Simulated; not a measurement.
## C (Fd-3m, 2 atoms in the cell): ε∞ across the axis, mean against strain, fitted and tested on a withheld row

System: C (Fd-3m, 2 atoms in the cell), 2 C in the cell. From the study “C (Fd-3m, 2 atoms in the cell) under biaxial strain in the (111) plane”.

Method: DFT PBE, scalar-relativistic, plane waves, PAW; PAW set soft_1. Settings shared by all rows: cutoff 420 eV, 12×12×12 k-mesh. Only the zone centre was solved, so an instability at another wavevector cannot show here.

Stress is positive in compression; energies are extrapolated to zero smearing, and E0 is that at rest; the axis is the normal of the plane; the edges not held and the atoms are relaxed in each cell.

Computed values, one withheld:

| strain (%) | ε∞ across the axis, mean |
| --- | --- |
| -4 | 5.6164 |
| -3 | 5.6638 |
| -2 | 5.7186 |
| -1 | 5.7809 |
| 0 | ? |
| 1 | 5.9279 |
| 2 | 6.0128 |
| 3 | 6.1058 |
| 4 | 6.2068 |

**Question.** Choose a law, fit it, and give the withheld ε∞ across the axis, mean (strain = 0 %).

**Law.** No simple law fixes how ε∞ follows the strain; it is smooth while the state stays the same, so a cubic is fitted. In symbols, ε∞ = c0 + c1 x + c2 x² + c3 x³, x in %.

**Fit.** Least squares on 8 rows gives c0 = 5.85051, c1 = 0.073478, c2 = 0.0038159 and c3 = 2.0202e-5.

| strain (%) | computed | fit | computed − fit |
| --- | --- | --- | --- |
| -4 | 5.6164 | 5.61636 | 0.00004 |
| -3 | 5.6638 | 5.66387 | -0.00007 |
| -2 | 5.7186 | 5.71866 | -0.00006 |
| -1 | 5.7809 | 5.78083 | 0.00007 |
| 1 | 5.9279 | 5.92782 | 0.00008 |
| 2 | 6.0128 | 6.01289 | -0.00009 |
| 3 | 6.1058 | 6.10583 | -0.00003 |
| 4 | 6.2068 | 6.20677 | 0.00003 |

At zero strain ε∞ changes by 1.26 % for each percent of strain.

**Prediction.** At strain = 0 % the law predicts 5.85051. The computed value is 5.8506, 0.00009 above the prediction (under 0.1 % of it). The row lies between fitted rows, so this is an interpolation. The miss is 1.4 times the rms residual of the fit, 0.00006.

Measured cost of this study's runs, whether or not they are used above (PBE, C, 2 atoms, k-mesh 12×12×12, cutoff 420 eV), all on 4 threads of Arm Neoverse V2, shared host:

| run | runs | wall time |
| --- | --- | --- |
| cell relaxation | 10 | 0.68 to 2.6 s each |
| DFPT phonons | 9 | 5 to 7.1 s each |

[Hosts, paths, dates, database ids (printed as entryN), source tags and the programs' standing remarks are cut or masked in the printed files.]
